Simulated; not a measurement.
## Charge state +3 of V_O (site 1) in CaV2O6 (C2/m)

Wanted: the geometry of V_O (site 1) at charge +3 in CaV2O6 (C2/m), and the states that it brings. We take a cell of 108 host atoms with 1 O taken out and 1 V put in.

Program: an electronic-structure code. Level of theory: plane-wave PAW DFT, PBEsol and HSE06; relaxation and single points of a defect supercell at fixed charge in a uniform background. Results are calculated unless marked as measured.

Most raw output is cut from this account.

In doubt: the hybrid run may have settled on a false gap or state (step 4), so the values of those runs are not to be relied on.

**1. Set-up**

The cell holds 108 atoms: 12 Ca, 25 V and 71 O. Cell: a = 10.850 Å, b = 11.018 Å, c = 14.332 Å, α = 101.4°, β = 90.0°, γ = 109.2°. It derives from CaV2O6 (space group C2/m). Nearest the centre at fractional (0.457, 0.371, 0.432): V44 at 0.00 Å, V39 at 1.68 Å, Ca100 at 2.34 Å, Ca64 at 2.34 Å, O41 at 2.68 Å, O5 at 2.68 Å, O45 at 2.69 Å, O69 at 2.96 Å. The cell carries charge +3.

Known beforehand: the electronic dielectric constant, principal values (3.38, 3.74, 4.53), and the static one, principal values (7.44, 9.29, 17.15), computed on the host (DFPT, PBEsol).

The cell's shortest repeat is 10.8 Å.

**2. Relaxing the atoms, PBEsol**

Each atom starts 0.03 Å or so off its site in a random direction. Forces are taken at the zone centre alone. The cell holds 3 electrons fewer than the neutral one, with a uniform background that keeps it neutral on the whole.

A first try with fixed occupations did not converge (114 cycles in all, 4.3 s). This run has a Fermi–Dirac width of 0.01 eV.

qp3.relax_smeared/input.yaml reads:

```yaml
crystal:
  lattice:
    - [0.0, -3.61655484, 0.0]
    - [-5.20269875, 1.80827742, -0.10882952]
    - [1.64344372, 0.0, -6.97519476]
  atoms:
    - { symbol: Ca, position: [0.0, 0.0, 0.0] }
    - { symbol: V, position: [0.754518, 0.509037, 0.325233] }
    - { symbol: V, position: [0.245482, 0.490963, 0.674767] }
    - { symbol: O, position: [0.240474, 0.480947, 0.396347] }
    - { symbol: O, position: [0.759526, 0.519053, 0.603653] }
    - { symbol: O, position: [0.628562, 0.257123, 0.135573] }
    - { symbol: O, position: [0.891622, 0.783244, 0.250972] }
    - { symbol: O, position: [0.371438, 0.742877, 0.864427] }
    - { symbol: O, position: [0.108378, 0.216756, 0.749028] }
  supercell: [3, 2, 2]
  defects: [{ substitution: { at: 43, symbol: V } }]
total_charge: 3
basis:
  ecutwfc: 420
  xc_grid: 2
hamiltonian:
  xc: pbesol
kpoints:
  mp_grid: { grid: [1, 1, 1] }
scf:
  occupations: { method: fermi_dirac, width: 0.01 }
  max_iter: 80
output:
  forces: true
  charged_corrections:
    epsilon: [[3.38, 0.0, 0.03], [0.0, 4.53, 0.0], [0.03, 0.0, 3.74]]
    static_epsilon: [[7.76, 0.0, 0.7], [0.0, 17.15, 0.0], [0.7, 0.0, 8.97]]
    defect_position: [0.45223, 0.356689, 0.438445]
relax:
  f_tol: 0.02
  max_steps: 60
  random_displacement: { amplitude: 0.03, seed: 6413 }
checkpoint:
  write: "../qp3.relax_smeared.run"
  compress: false
  write_wavefunctions: true
  write_every: 100000
```

Started as:

```bash
$ dft run input.yaml --threads 32 --pin off --max-ram 131891MiB --backend cuda --events-out ev --progress --plain --runs-dir out
```

Wall time 24 s (1 × NVIDIA GB200 with 32 threads of Arm Neoverse V2, shared host); peak memory 1.8 GiB.

Relaxation path (22 of 23):

```tsv
step	energy less that of the first step (eV)	largest force component (eV/Å)
1	0.0000	9.2415
2	-3.4561	5.1657
3	-5.8625	4.9297
4	-7.6450	2.2051
5	-8.9893	2.0187
6	-10.0628	2.0047
7	-11.0116	1.3827
8	-11.7443	2.1124
9	-12.6137	1.3510
10	-13.4939	1.7533
11	-14.0221	2.0374
13	-14.8825	0.5375
14	-15.0023	0.9314
15	-15.0640	0.2737
16	-15.0538	0.2658
17	-15.1112	0.0956
18	-15.0858	0.3799
19	-15.1173	0.0622
20	-15.1175	0.1410
21	-15.1196	0.0607
22	-15.1170	0.0471
23	-15.1205	0.0108
```

Relaxation steps 16, 18, 22 were tried and not accepted.

The atoms that moved most (Å, from the sites as typed, ahead of the random displacement, the mean shift of all atoms taken out):

```tsv
atom	dx	dy	dz	length
V44	1.007	0.005	-1.129	1.513
O52	0.237	0.317	0.766	0.863
O16	0.249	-0.306	0.761	0.857
O45	-0.136	-0.009	-0.759	0.771
O15	0.465	0.006	-0.314	0.561
O51	0.428	-0.050	-0.302	0.526
Ca64	-0.460	0.208	-0.102	0.515
Ca100	-0.445	-0.190	-0.020	0.484
```

The largest force component ends at 0.0108 eV/Å, within the tolerance of 0.02 eV/Å. The energy fell by 15.12 eV, counted from the randomly displaced start.

Neighbours of V44 at the end:

```tsv
atom	distance (Å)
O52	1.733
O16	1.735
O45	1.869
V39	2.551
O49	2.758
V11	2.899
V47	2.909
O51	3.198
O15	3.198
O69	3.209
```

**3. Levels and charges at this geometry**

This run also reports how far each state near the gap is spread.

qp3.semi/input.yaml reads:

```yaml
crystal:
  checkpoint: "../qp3.relax_smeared.run"
  host: checkpoint
total_charge: 3
basis:
  ecutwfc: 420
  xc_grid: 2
hamiltonian:
  xc: pbesol
kpoints:
  mp_grid: { grid: [1, 1, 1] }
scf:
  occupations: { method: fermi_dirac, width: 0.01 }
  max_iter: 80
output:
  forces: true
  charged_corrections:
    epsilon: [[3.38, 0.0, 0.03], [0.0, 4.53, 0.0], [0.03, 0.0, 3.74]]
    static_epsilon: [[7.76, 0.0, 0.7], [0.0, 17.15, 0.0], [0.7, 0.0, 8.97]]
    defect_position: [0.45223, 0.356689, 0.438445]
  eigenvalues: true
  eigenstates: { localisation: true }
checkpoint:
  read: "../qp3.relax_smeared.run"
  write: "../qp3.semi.run"
  compress: false
  write_wavefunctions: false
  write_every: 100000
```

It took 1.9 s on 1 × NVIDIA GB200 with 32 threads; peak memory 1.6 GiB.

States next to the filling edge at the first k-point, on the run's own zero (eigenstates.tsv). The participation number counts the atoms that a state is spread over, of 108; bands count from 0.

```tsv
spin	band	energy (eV)	occupation	participation	largest share on	share
both	428	3.716	2.00	24.3	O22	0.13
both	429	3.731	2.00	29.3	O78	0.08
both	430	3.737	2.00	26.6	O94	0.08
both	431	3.861	2.00	17.2	O60	0.09
both	432	4.932	2.00	3.5	V39	0.38
both	433	5.611	2.00	4.8	V44	0.41
both	434	5.866	0.00	5.4	V11	0.30
both	435	5.984	0.00	3.6	V39	0.50
both	436	6.066	0.00	4.9	V44	0.37
both	437	6.305	0.00	8.4	V39	0.27
both	438	6.495	0.00	7.0	V44	0.26
```

Under PBEsol at the zone centre alone, the highest filled state is spread over 5 of 108 atoms, and the lowest empty one, 0.26 eV above it, is spread over 5 of 108 atoms.

**4. Single point, HSE06**

Exact exchange opens the gap and lessens the self-interaction that spreads bound carriers; this run is a single point, since a relaxation would cost many times more. This run also reports how far each state near the gap is spread.

qp3.hyb/input.yaml, as its differences from qp3.semi/input.yaml of step 3:

```diff
@@ -8,3 +8,3 @@
 hamiltonian:
-  xc: pbesol
+  xc: hse06
 kpoints:
@@ -24,3 +24,3 @@
   read: "../qp3.relax_smeared.run"
-  write: "../qp3.semi.run"
+  write: "../qp3.hyb.run"
   compress: false
```

Elapsed: 14 s, on 1 × NVIDIA GB200 with 32 threads; peak memory 2.6 GiB.

Under HSE06 at the zone centre alone the largest force component on this structure is 1.09 eV/Å, so it isn't at rest in these settings.

Under HSE06 at the zone centre alone, the highest filled state is spread over 3 of 108 atoms, and the lowest empty one, 1.15 eV above it, is spread over 4 of 108 atoms.

**5. Summary of results**

| Quantity | Value |
| --- | --- |
| charge | +3 |
| total moment | none, the run has no spin polarisation |
| energy gained in the first finished relaxation of this state as set up | 15.12 eV, from the randomly displaced start |
| largest displacement from the ideal sites (PBEsol) | 1.51 Å |
| neighbours of V44 (PBEsol) | O 1.73, O 1.74, O 1.87, V 2.55, O 2.76, V 2.90, V 2.91 Å |
| move of V44 off its site | 1.51 Å |
| highest filled state at the first k-point (PBEsol, zone centre alone) | spread over 5 of 108 atoms |
| lowest empty state at the first k-point (PBEsol, zone centre alone) | 0.26 eV above it, spread over 5 of 108 atoms |
| highest filled state at the first k-point (HSE06, zone centre alone) | spread over 3 of 108 atoms |
| lowest empty state at the first k-point (HSE06, zone centre alone) | 1.15 eV above it, spread over 4 of 108 atoms |

At charge +3 the cell relaxes by 15.12 eV from its start (a figure that depends in part on that start) in its first finished relaxation; after the last one (PBEsol) atoms stand up to 1.51 Å from the ideal sites; at the first k-point (PBEsol, zone centre alone) the highest filled state is spread over 5 of 108 atoms and the lowest empty one lies 0.26 eV above it. The energy fell by 15.121 eV from the randomly displaced start; against the sites as typed, V44 ends farthest off, by 1.51 Å, once the mean shift is taken out. V44 ends 1.51 Å from where it was put, so the defect's name tells the start alone. Fixed occupations did not converge here, and a width of 0.01 eV did. Limits (PBEsol results): sampling at the zone centre alone can move energies of charged and open-shell states by tenths of an eV or more in cells of this size; PBEsol makes the gap too small and tends to spread out bound carriers.

[Logs are printed without paths, hosts, clocks, repeated set-up lines and the standing remarks that a program may print on its own settings, such as how far it seeks lower states.]

[Hosts, paths, dates, database ids (printed as entryN), source tags and the programs' standing remarks are cut or masked in the printed files.]

[A defect's name tells the site on which it was built; relaxed atoms can leave that site.]

[For some hosts the program warned that the k-mesh of the response run may be too coarse for force constants and the static dielectric constant; such warnings are not shown here.]
